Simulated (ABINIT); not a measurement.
Two runs on HgS (P3_221).

The structure is trigonal, space group P3_221 (No. 154). Conventional cell: a = 4.431 Å, b = 4.431 Å, c = 9.746 Å, α = 90.00°, β = 90.00°, γ = 120.00°. Nearest to Hg lie 2 S at 2.39 Å. S has 2 Hg at 2.39 Å nearest. Farther neighbours and most contacts between anions are not listed.

```xyz
6
Lattice="4.4307 0.0000 0.0000 -2.2154 3.8371 0.0000 0.0000 0.0000 9.7456" Properties=species:S:1:pos:R:3 pbc="T T T"
Hg    1.0702    0.0000    6.4971
Hg    1.6802    2.9103    0.0000
Hg   -0.5351    0.9269    3.2485
S     2.4080    0.0000    1.6243
S     1.0113    1.7517    4.8728
S    -1.2040    2.0854    8.1213
```

The cell and positions are those that the Materials Project relaxed with its own functionals (PBE, PBE+U or r2SCAN), kept fixed. Spin-orbit coupling is left out unless a run names it.

The first (ABINIT, G0W0 on PBE, norm-conserving files, 3×3×2 mesh, 157 bands, screening to 103.4 eV, Godby-Needs plasmon pole) moved the gap on the mesh from 1.68 eV to 2.73 eV.

**Question.** What gap does the second give (ABINIT, evGW0 on PBE, norm-conserving files, 3×3×2 mesh, 157 bands, screening to 103.4 eV, Godby-Needs plasmon pole, carried to self-consistency)?

2.85 eV, that is +0.12 eV from the first. Updating the levels in G widens the gap a little.

The 3×3×2 mesh is coarse for this cell, which bears on the long-range parts of exchange and screening.

The many-body steps are scalar-relativistic: spin-orbit coupling is not in them.

Measured cost of this study's runs, whether or not they are used above (ABINIT, PBE, HgS, 6 atoms, k-mesh 3×3×2, cutoff 29 Ha), all on 4 MPI ranks of Arm Neoverse V1, shared host:

| run | bands | screening cutoff | frequencies | runs | wall time |
| --- | --- | --- | --- | --- | --- |
| SCF | – | – | – | 1 | 50 s |
| states at fixed density | 171 | – | – | 1 | 2.3 min |
| screening | 157 | 3.8 Ha | plasmon pole | 1 | 2.5 min |
| G0W0 self-energy | 157 | 3.8 Ha | plasmon pole | 1 | 22 s |
| evGW0 self-energy, one cycle | 157 | 3.8 Ha | plasmon pole | 4 | 10 min each |

Each time is that of one step. Some steps read the files of earlier runs, which need not all be listed here.

[Paths, hosts, dates, memory and timing lines, banners, echoed tables and standing remarks are left out of the program output.]

[Logs are printed without paths, hosts, clocks, repeated set-up lines and the standing remarks that a program may print on its own settings, such as how far it seeks lower states.]

[Runs of the session that timed out or met a known fault of the program may be left out.]

[Hosts, paths, dates, database ids (printed as entryN), source tags and the programs' standing remarks are cut or masked in the printed files.]

[G0W0 gaps are taken among the corrected bands and points alone; a level outside them can change the order at an edge.]

[Where the unnamed code stands beside ABINIT at settings called matched, ABINIT's density can come from a denser mesh and the files from another edition; pairs whose starting gaps differed by over 0.03 eV were left out, so agreement reads better than it is.]
